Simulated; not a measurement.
**G0W0 on several functionals: Cs2SnBr6 (Fm-3m)**

Aim: G0W0 for Cs2SnBr6 (Fm-3m) on several starting functionals, at one mesh, band count and screening cutoff.

Main program and level: unnamed code; G0W0 on several functionals, plane waves, PAW.

In doubt: masses and optical values from hybrid runs of this build are listed as unsure (steps 3, 4), which bears on the screening that GW takes from such a start.

## Step 1: Starting point

It takes space group Fm-3m (No. 225, cubic). Conventional cell: a = 10.986 Å, b = 10.986 Å, c = 10.986 Å, α = 90.00°, β = 90.00°, γ = 90.00°. Nearest to Cs lie 12 Br at 3.89 Å. Nearest to Sn lie 6 Br at 2.63 Å. Nearest to Br lie 1 Sn at 2.63 Å and 4 Cs at 3.89 Å. Farther neighbours and most contacts between anions are not listed.

The cell and positions are those that the Materials Project relaxed with its own functionals (PBE, PBE+U or r2SCAN), kept fixed. Spin-orbit coupling is left out unless a step names it. The default PAW set here is soft_2. Its files were made with PBE.

## Step 2: G0W0 on LDA

Now the one-shot GW correction: screening in the RPA, then the self-energy of the levels asked for.

This step: G0W0 on LDA, plane waves, PAW.

input.yaml reads:

```yaml
crystal:
  lattice:
    - [0.0, 5.4931416073, 5.4931416073]
    - [5.4931416073, 0.0, 5.4931416073]
    - [5.4931416073, 5.4931416073, 0.0]
  atoms:
    - { symbol: Cs, position: [0.75, 0.75, 0.75] }
    - { symbol: Cs, position: [0.25, 0.25, 0.25] }
    - { symbol: Sn, position: [0.0, 0.0, 0.0] }
    - { symbol: Br, position: [0.23935161, 0.23935161, 0.76064839] }
    - { symbol: Br, position: [0.76064839, 0.76064839, 0.23935161] }
    - { symbol: Br, position: [0.76064839, 0.23935161, 0.23935161] }
    - { symbol: Br, position: [0.23935161, 0.76064839, 0.23935161] }
    - { symbol: Br, position: [0.23935161, 0.76064839, 0.76064839] }
    - { symbol: Br, position: [0.76064839, 0.23935161, 0.76064839] }
kpoints:
  mp_grid: { grid: [2, 2, 2] }
hamiltonian:
  xc: lda
scf:
  occupations: { method: fixed }
gw:
  n_empty_bands: 989
  ecut_chi: 120.0
  qp_bands: [v3, c3]
  qp_kpoints: band_edges
  screening: { model: contour_deformation }
```

Started as:

```console
$ dft run input.yaml --threads 3 --pin off --max-ram 92160MiB --backend cuda --events-out ev --progress --plain --runs-dir out --devices 1 --max-vram 13GiB  # rebuilt from the run's record
```

Numbers of over 12 decimals in the logs are rounded to 6 here.

The program printed:

```text
GPUs: using 1 of 1 available (devices: 1).
Engine: dft, x86_64-unknown-linux-gnu
Pseudopotentials: kind: paw
Pseudopotential: Cs, paw, valence charge 9, recommended cutoff 420 eV (normal), Cs.paw
Pseudopotential: Sn, paw, valence charge 14, recommended cutoff 420 eV (normal), Sn.paw
Pseudopotential: Br, paw, valence charge 7, recommended cutoff 420 eV (normal), Br.paw
Functional definition: SPW92
  exchange = slater_x
  correlation = pw_c
device memory: the entry about to start is reckoned to put 4.2 GiB on a device that reports 33.9 GiB free (of which the cap on the GPU budget leaves the run 13.0 GiB)
GPU FFT provider: cuFFT
GPU libraries: cuBLAS 13.8.2, cuFFT 12.4.0, cuSOLVER 12.3.4
Crystal: 9 atoms, lattice volume = 331.507 Å³
Basis set: ecut = 420 eV, 6423 PW (Γ)
Bands: 46, of which v1, the nominal top of the filled ones, is band 37 counted from 1 (36 counted from 0)
Symmetry: 48 space group operations
Space group: Fm-3m (ITA 225), of the structure as read, at distance tolerance 6.9e-5 Å
k-points: 3 of 8
Non-local potential: Cs, projectors of the file, l = 0: 3, l = 1: 2, l = 2: 2, l = 3: 2
Non-local potential: Sn, projectors of the file, l = 0: 2, l = 1: 2, l = 2: 2, l = 3: 2
Non-local potential: Br, projectors of the file, l = 0: 2, l = 1: 2, l = 2: 2
PAW form: soft (Blöchl's): semilocal exchange-correlation on the pseudo side does not see the compensation charge
PAW frozen core: Cs, regenerated for the run's functional, and the local potential with it (the file was generated under x = pbe(κ = 0.804, μ = 0.219515), c = pbe(β = 0.066725))
PAW frozen core: Sn, regenerated for the run's functional, and the local potential with it (the file was generated under x = pbe(κ = 0.804, μ = 0.219515), c = pbe(β = 0.066725))
PAW frozen core: Br, regenerated for the run's functional, and the local potential with it (the file was generated under x = pbe(κ = 0.804, μ = 0.219515), c = pbe(β = 0.066725))
PAW one-centre angular grid: Cs, 194 points (default); XC on 64 Gauss nodes
PAW one-centre angular grid: Sn, 590 points (default); XC on 64 Gauss nodes
PAW one-centre angular grid: Br, 110 points (default); XC on 64 Gauss nodes
Initial density: superposition of atomic densities (neutral atoms: chi_scale 0, normalization atom), corrected by the library's trained network
Initial wavefunctions: pseudopotential atomic-orbital guess
GPU buffer pool allocated for 157464 grid points (all kernels)
GPU transforms: local potential and band sums: pruned to the plane-wave sphere, on 50×54×54
Functional: x = slater, c = lda
SCF iter   1: F=—  HF=-33063.391787 eV  |F-HF|=—  |Δ(HF+E_count)|=         —  Δρ=4.29e-3  dr2=3.76e-2  ethr=1.77e-3  ⟨swp⟩=5.0  Hψ=549  notcnv=0  defer=18
preconditioner: auto → Resta (q_TF=auto, 2.125 Å⁻¹)  ε∞=3.2  [insulator: Δε(μ)=1.199 eV  Ē_g=10.671 eV  n_scr=58 (ndim 8)  ℏωp=15.8 eV  f_vac=0.030  ε∞_Penn≈3.2]
SCF iter   2: F=—  HF=-33063.388356 eV  |F-HF|=—  |Δ(HF+E_count)|=   3.43e-3  Δρ=2.22e-3  dr2=1.13e-2  ethr=5.08e-5  ⟨swp⟩=2.7  Hψ=281  notcnv=0  defer=20
SCF iter   3: F=—  HF=-33063.386293 eV  |F-HF|=—  |Δ(HF+E_count)|=   2.06e-3  Δρ=2.91e-4  dr2=7.67e-4  ethr=1.53e-5  ⟨swp⟩=3.0  Hψ=268  notcnv=0  defer=20
SCF iter   4: F=—  HF=-33063.386159 eV  |F-HF|=—  |Δ(HF+E_count)|=   1.34e-4  Δρ=1.20e-4  dr2=7.94e-5  ethr=1.04e-6  ⟨swp⟩=2.0  Hψ=199  notcnv=0  defer=21
SCF iter   5: F=—  HF=-33063.386155 eV  |F-HF|=—  |Δ(HF+E_count)|=   3.40e-6  Δρ=4.87e-5  dr2=1.01e-5  ethr=1.07e-7  ⟨swp⟩=2.3  Hψ=244  notcnv=0  defer=17
SCF iter   6: F=—  HF=-33063.386157 eV  |F-HF|=—  |Δ(HF+E_count)|=   1.16e-6  Δρ=1.36e-5  dr2=9.37e-7  ethr=1.37e-8  ⟨swp⟩=2.0  Hψ=244  notcnv=0  defer=17
SCF iter   7: F=-33063.386157 eV  HF=-33063.386157 eV  |F-HF|=2.26e-8  |Δ(HF+E_count)|=   1.36e-7  Δρ=2.74e-6  dr2=5.39e-8  ethr=1.35e-10  ⟨swp⟩=16.3  Hψ=827  notcnv=0
SCF 1 converged in 7 iterations: F = -33063.386157 eV  dr2 = 5.39e-8
  greatest PAW one-centre occupation: 0.994 electrons in one spin orbital (limit 2), on the Sn atom at site 2 (counted from 0), in its partial waves of l = 2
device memory: the entry about to start is reckoned to put 5.3 GiB (of the 5.3 GiB reckoned in all, the device holds 0.1 GiB already) on a device that reports 32.2 GiB free (of which the cap on the GPU budget leaves the run 12.9 GiB)
NSCF: frozen V_eff on 3 k-points
the band table was solved once the SCF had ended and its energy, with any forces and stress, was formed, with the checks that follow a solve (623 applications of the Hamiltonian). They found nothing against the state; the energy, forces and stress were not computed again (output.eigenvalues in the input reference)
device memory: the entry about to start is reckoned to put 8.8 GiB on a device that reports 32.3 GiB free (of which the cap on the GPU budget leaves the run 13.0 GiB)
NSCF: frozen V_eff on 3 k-points
G₀W₀ screening: q 1/3
[... further progress lines ...]
device memory: the entry about to start is reckoned to put 1.3 GiB on a device that reports 30.9 GiB free (of which the cap on the GPU budget leaves the run 13.0 GiB)
NSCF: frozen V_eff on 1 k-points
device memory: the entry about to start is reckoned to put 1.3 GiB on a device that reports 30.9 GiB free (of which the cap on the GPU budget leaves the run 13.0 GiB)
NSCF: frozen V_eff on 1 k-points
SCF converged after 7 iterations
Free energy (F): -33063.386157 eV
Harris-Foulkes:  -33063.386157 eV  (|F-HF|=2.26e-8)
Internal energy: -33063.386157 eV  (E = F + TS)
E sigma→0 (E₀):  -33063.386157 eV
Fermi energy:    2.238090 eV
--- Per-component energies (eV) ---
  E_band       = -411.646011
  E_kinetic    = 1275.229446
  E_local      = -3737.960530  (includes V_loc(G=0)·N_el)
  E_nonlocal   = 469.783300
  E_hartree    = 1521.899797
  E_xc         = -2289.065971
  E_vxc        = -977.924389  (∫ρ·V_xc dr)
  E_paw        = -26771.591559  (= ΣΔE_a)
  E_vpaw       = -484.575377  (= ΣTr[D̂ρ^β])
  E_aug_tail   = -0.000004  (compensation charges beyond the density's cutoff)
  E_ewald      = -3533.885714
  E_core_change = 2.205079  (= ΣΔE_core)
  E_smearing   = -0.000000  (= −TS)
  E_closure    = -0.000000  (closes the sum)
  Σ components = -33063.386157   (vs F -33063.386157, Δ=0.00e0)
--- Band table (eV) ---
  k-point 0: bands = [... 33 lower, 1.8257, 2.2381, 2.2381, 2.2381, 3.4677, 6.9133, 7.2662, 7.2662, ... 5 higher]
  k-point 1: bands = [... 33 lower, 1.7892, 1.9814, 1.9979, 1.9979, 4.3378, 6.9247, 8.2047, 8.4611, ... 5 higher]
  k-point 2: bands = [... 33 lower, 1.5659, 1.6048, 1.6048, 2.2168, 4.5825, 8.0541, 8.0541, 8.3738, ... 5 higher]
--- G₀W₀: contour deformation, 7 samples at zero and on the imaginary axis and 2 off it, 8 q-points, 989 empty bands' worth ---
  eigenvalues of the whole cell's RPA ε∞ on this k-mesh (on a slab, of 1 + 4πα/V) = 3.8396, 3.8396, 3.8396; static W/v taken at q = 0 is 0.260446
  gw.qp_kpoints: band_edges: 3 of 3 stored k-points solved, in 1 pass; an edge of the gap read off the rows below is read off those points alone
    ik  band        ε_KS         Σx   Σc(E_QP)       V_xc       Z   E_QP_lin       E_QP  E_QP is
     0    35      2.2381   -20.0251     2.5280   -16.4202  0.7495     1.0883     1.1612  root
     0    36      2.2381   -20.0251     2.5280   -16.4202  0.7495     1.0883     1.1612  root
     0    37      2.2381   -20.0251     2.5280   -16.4202  0.7495     1.0883     1.1612  root
     0    38      3.4677   -11.0844    -2.9591   -14.8694  0.7815     4.3153     4.2935  root
     0    39      6.9133    -4.5767    -3.6338    -9.0618  0.8158     7.7928     7.7646  root
     0    40      7.2662    -7.1125    -3.8851   -11.9320  0.8185     8.2602     8.2006  root
     1    35      1.9814   -19.6803     2.5942   -15.9940  0.7466     0.8096     0.8893  root
     1    36      1.9979   -19.7646     2.4402   -16.2876  0.7470     0.8972     0.9611  root
     1    37      1.9979   -19.7646     2.4402   -16.2876  0.7470     0.8972     0.9611  root
     1    38      4.3378   -12.4232    -3.1690   -16.5096  0.7751     5.2874     5.2552  root
     1    39      6.9247    -7.0889    -3.8536   -11.8213  0.7965     7.8321     7.8034  root
     1    40      8.2047    -4.8535    -3.7702    -9.5124  0.8102     9.1274     9.0934  root
     2    35      1.6048   -19.3088     2.5393   -15.7236  0.7418     0.4884     0.5589  root
     2    36      1.6048   -19.3088     2.5393   -15.7236  0.7418     0.4884     0.5589  root
     2    37      2.2168   -19.9511     2.5194   -16.3565  0.7494     1.0689     1.1416  root
     2    38      4.5825   -12.8579    -3.2320   -17.0322  0.7728     5.5608     5.5247  root
     2    39      8.0541    -8.5115    -4.2455   -13.7607  0.7764     9.1118     9.0578  root
     2    40      8.0541    -8.5115    -4.2455   -13.7607  0.7764     9.1118     9.0578  root
```

Elapsed: 11 s, on 1 × NVIDIA H100 80GB HBM3 (shared by 6 runs) with 3 threads of AMD EPYC 7R13 (Zen 3), shared host; peak memory 2.1 GiB.

This step gave:

| Property | Result |
| --- | --- |
| bands summed | 1026 |
| RPA ε∞ on this mesh (eigenvalues) | 3.840, 3.840, 3.840 |
| plane waves in the screening matrix | 965 |
| q-points in the mesh | 8 |
| G0W0 gap on the mesh | 3.132 eV |
| k of the valence top | 0, 0, 0 |
| k of the conduction bottom | 0, 0, 0 |
| starting gap on the mesh | 1.230 eV |
| Z at the valence top | 0.7495 |
| Z at the conduction bottom | 0.7815 |
| least direct G0W0 gap on the computed points | 3.132 eV |

The gap on the mesh goes from 1.23 eV to 3.13 eV, a correction of +1.90 eV. Between the two edge states, bare exchange in place of the xc potential would open the gap by 7.39 eV, and correlation takes back 5.49 eV.

## Step 3: G0W0 on HSE06

One-shot GW remembers its start. Another functional's orbitals and levels show by how much.

This step: G0W0 on HSE06, plane waves, PAW.

Changes to input.yaml since step 2:

```diff
@@ -18,3 +18,3 @@
 hamiltonian:
-  xc: lda
+  xc: hse06
 scf:
```

The program printed:

```text
GPUs: using 1 of 1 available (devices: 1).
[...]
davidson cushion auto → on  (no smearing: the cushion is to keep the highest requested band from converging to the state above it; pin scf.eigensolver.cushion to override)
[...]
GPU FFT provider: cuFFT
GPU libraries: cuBLAS 13.8.2, cuFFT 12.4.0, cuSOLVER 12.3.4
Crystal: 9 atoms, lattice volume = 331.507 Å³
Basis set: ecut = 420 eV, 6423 PW (Γ)
Bands: 46, of which v1, the nominal top of the filled ones, is band 37 counted from 1 (36 counted from 0)
Symmetry: 48 space group operations
[...]
k-points: 3 of 8
[...]
GPU buffer pool allocated for 157464 grid points (all kernels)
[...]
SCF iter   1: F=—  HF=-34076.044141 eV  |F-HF|=—  |Δ(HF+E_count)|=         —  Δρ=1.18e-3  dr2=6.13e-3  ethr=1.77e-3  ⟨swp⟩=16.0  Hψ=720  notcnv=0
[...]
SCF iter   4: F=-34076.047204 eV  HF=-34076.047184 eV  |F-HF|=2.02e-5  |Δ(HF+E_count)|=   3.12e-5  Δρ=1.05e-4  dr2=3.35e-5  ethr=3.28e-7  ⟨swp⟩=3.3  Hψ=340  notcnv=0
SCF 1 stopped early in 4 iterations: F = -34076.047204 eV  dr2 = 3.35e-5
[...]
GPU FFT provider: cuFFT
GPU libraries: cuBLAS 13.8.2, cuFFT 12.4.0, cuSOLVER 12.3.4
[...]
GPU buffer pool allocated for 157464 grid points (all kernels)
[...]
Free energy (F): -34101.804348 eV
Frozen-core exchange: fock
[...]
Internal energy: -34101.804348 eV  (E = F + TS)
E sigma→0 (E₀):  -34101.804348 eV
Fermi energy:    1.643545 eV
[...]
--- Band table (eV) ---
  k-point 0: bands = [... 33 lower, 1.2574, 1.6435, 1.6435, 1.6435, 4.1518, 7.9286, 8.1557, 8.1557]
  k-point 1: bands = [... 33 lower, 1.2146, 1.3790, 1.4380, 1.4380, 5.0281, 7.8123, 9.1967, 9.3955]
  k-point 2: bands = [... 33 lower, 1.0265, 1.0265, 1.1264, 1.6252, 5.2794, 8.9753, 8.9753, 9.3089]
  guard bands above this table: 5 of the run's 46 bands. The solve was not asked for them (output.publish_guard_bands: true or output.eigenvalues: true publishes all)
[...]
0    35      1.6435   -20.0328     2.1177   -17.0439  0.7992     0.7606     0.7723  root
     0    36      1.6435   -20.0328     2.1177   -17.0439  0.7992     0.7606     0.7723  root
     0    37      1.6435   -20.0328     2.1177   -17.0439  0.7992     0.7606     0.7723  root
     0    38      4.1518   -10.7361    -2.8240   -14.1336  0.8306     4.7277     4.7254  root
     0    39      7.9286    -4.4128    -3.2554    -8.0051  0.8568     8.2666     8.2655  root
     0    40      8.1557    -6.8826    -3.4988   -10.8991  0.8359     8.6772     8.6734  root
     1    35      1.3790   -19.7229     2.1651   -16.6657  0.7973     0.4740     0.4869  root
     1    36      1.4380   -19.8329     2.0246   -16.9700  0.7981     0.5888     0.5997  root
[...]
2    37      1.6252   -19.9766     2.1123   -16.9925  0.7992     0.7416     0.7533  root
     2    38      5.2794   -12.3622    -3.0364   -16.1061  0.8227     5.9911     5.9869  root
     2    39      8.9753    -8.1641    -3.7747   -12.5409  0.8263     9.5619     9.5774  root
     2    40      8.9753    -8.1641    -3.7747   -12.5409  0.8263     9.5619     9.5774  root
```

It took 68 s on 1 × NVIDIA H100 80GB HBM3 (shared by 6 runs) with 3 threads; peak memory 2.2 GiB; 82 s of CPU time.

Numbers from this step:

```yaml
bands_summed: 1026
rpa_eps_infinity_on_this_mesh_eigenvalues: 2.890, 2.890, 2.890
plane_waves_in_the_screening_matrix: 965
q_points_in_the_mesh: 8
g0w0_gap_on_the_mesh: 3.953 eV
k_of_the_valence_top: 0, 0, 0
k_of_the_conduction_bottom: 0, 0, 0
starting_gap_on_the_mesh: 2.508 eV
z_at_the_valence_top: 0.7992
z_at_the_conduction_bottom: 0.8306
least_direct_g0w0_gap_on_the_computed_points: 3.953 eV
```

Against the run with 2×2×2 mesh, 989 empty bands, screening to 120 eV on LDA, the gap moves by +0.82 eV, while the start moved by +1.28 eV.

## Step 4: G0W0 on PBE0

This step: G0W0 on PBE0, plane waves, PAW.

Changes to input.yaml since step 3:

```diff
@@ -18,3 +18,3 @@
 hamiltonian:
-  xc: hse06
+  xc: pbe0
 scf:
```

The program printed:

```text
GPUs: using 1 of 1 available (devices: 1).
[...]
GPU FFT provider: cuFFT
GPU libraries: cuBLAS 13.8.2, cuFFT 12.4.0, cuSOLVER 12.3.4
Crystal: 9 atoms, lattice volume = 331.507 Å³
Basis set: ecut = 420 eV, 6423 PW (Γ)
Bands: 46, of which v1, the nominal top of the filled ones, is band 37 counted from 1 (36 counted from 0)
Symmetry: 48 space group operations
[...]
k-points: 3 of 8
[...]
1    35      0.9899   -19.7191     2.0173   -17.0471  0.8128     0.3302     0.3352  root
     1    36      1.0544   -19.8354     1.8814   -17.3565  0.8137     0.4530     0.4570  root
[...]
2    37      1.2400   -19.9744     1.9695   -17.3714  0.8144     0.6019     0.6064  root
     2    38      5.6368   -12.3353    -2.9578   -15.7253  0.8365     6.0702     6.0691  root
     2    39      9.3403    -8.1462    -3.6658   -12.1520  0.8372     9.6819     9.6803  root
     2    40      9.3403    -8.1462    -3.6658   -12.1520  0.8372     9.6819     9.6803  root
[key lines of the parts left out:]
Free energy (F): -34098.539422 eV
Fermi energy:    1.257561 eV
```

It took 62 s on 1 × NVIDIA H100 80GB HBM3 (shared by 6 runs) with 3 threads; peak memory 2.2 GiB; 86 s of CPU time.

Numbers from this step:

```
bands summed                                 : 1026
RPA ε∞ on this mesh (eigenvalues)            : 2.733, 2.733, 2.733
plane waves in the screening matrix          : 965
G0W0 gap on the mesh                         : 4.171 eV
k of the valence top                         : 0, 0, 0
k of the conduction bottom                   : 0, 0, 0
starting gap on the mesh                     : 3.231 eV
least direct G0W0 gap on the computed points : 4.171 eV
```

Against the run with 2×2×2 mesh, 989 empty bands, screening to 120 eV on HSE06, the gap moves by +0.22 eV, while the start moved by +0.72 eV.

## Step 5: Side by side

All on the 2×2×2 mesh with 989 empty bands and screening to 120 eV. Times are wall times on 1 × NVIDIA H100 80GB HBM3 (shared by 6 runs) with 3 threads of AMD EPYC 7R13 (Zen 3), shared host, good to a factor of about two.

```
start  starting gap (eV)  shift (eV)  G0W0 gap (eV)  RPA ε∞ (harmonic mean)  Z (valence, conduction)  time
  LDA               1.23       +1.90           3.13                    3.84               0.75, 0.78  11 s
HSE06               2.51       +1.44           3.95                    2.89               0.80, 0.83  68 s
 PBE0               3.23       +0.94           4.17                    2.73               0.81, 0.84  62 s
```

The parts of the quasiparticle energy at the two band edges (eV; QP = start + Σx + Σc − Vxc):

```
  run               edge  start      Σx     Σc     Vxc     Z    QP
  LDA        valence top   2.24  -20.03   2.53  -16.42  0.75  1.16
  LDA  conduction bottom   3.47  -11.08  -2.96  -14.87  0.78  4.29
HSE06        valence top   1.64  -20.03   2.12  -17.04  0.80  0.77
HSE06  conduction bottom   4.15  -10.74  -2.82  -14.13  0.83  4.73
 PBE0        valence top   1.26  -20.03   1.97  -17.42  0.81  0.63
 PBE0  conduction bottom   4.49  -10.71  -2.76  -13.77  0.84  4.80
```

For a hybrid start, Vxc holds its share of exact exchange.

## Step 6: Summary of results

| Item | Value |
| --- | --- |
| G0W0@LDA | 3.13 eV (start 1.23 eV) |
| G0W0@HSE06 | 3.95 eV (start 2.51 eV) |
| G0W0@PBE0 | 4.17 eV (start 3.23 eV) |
| known limits | not at the basis limit; no spin-orbit coupling; coarse k mesh |

The starting gaps span 2.00 eV and the G0W0 gaps 1.04 eV. Between LDA and PBE0, 1.04 eV of the 2.00 eV survives, 52 %. PBE0 screens less than LDA (ε∞ 2.73 against 3.84). Of the 1.04 eV by which its G0W0 gap is higher, the correlation part gives +0.76 eV, and exchange with the one-particle terms, which follow the orbitals, +0.28 eV. The smallest correction, +0.94 eV, is on PBE0, the start nearest to reproducing itself. Bands and cutoff are finite, so the gap is not at the basis limit. The miss can reach some tenths of an eV and take either sign; the mesh is an error of its own. The 2×2×2 mesh is coarse for this cell (its supercell is 16 Å along the shortest edge). The RPA ε∞ on it, from the LDA start, is 3.84; such meshes misread the long-range screening, most where the gap is narrow. The program warns that the mesh is coarse for exact exchange, which bears on the hybrid start's gap. The many-body steps are scalar-relativistic: spin-orbit coupling is not in them.

[Paths, hosts, dates, memory and timing lines, banners, echoed tables and standing remarks are left out of the program output.]

[Logs are printed without paths, hosts, clocks, repeated set-up lines and the standing remarks that a program may print on its own settings, such as how far it seeks lower states.]

[Runs of the session that timed out or met a known fault of the program may be left out.]

[Cells called generated may have been cut or substituted from an entry of the Crystallography Open Database or the Materials Project.]

[Hosts, paths, dates, database ids (printed as entryN), source tags and the programs' standing remarks are cut or masked in the printed files.]
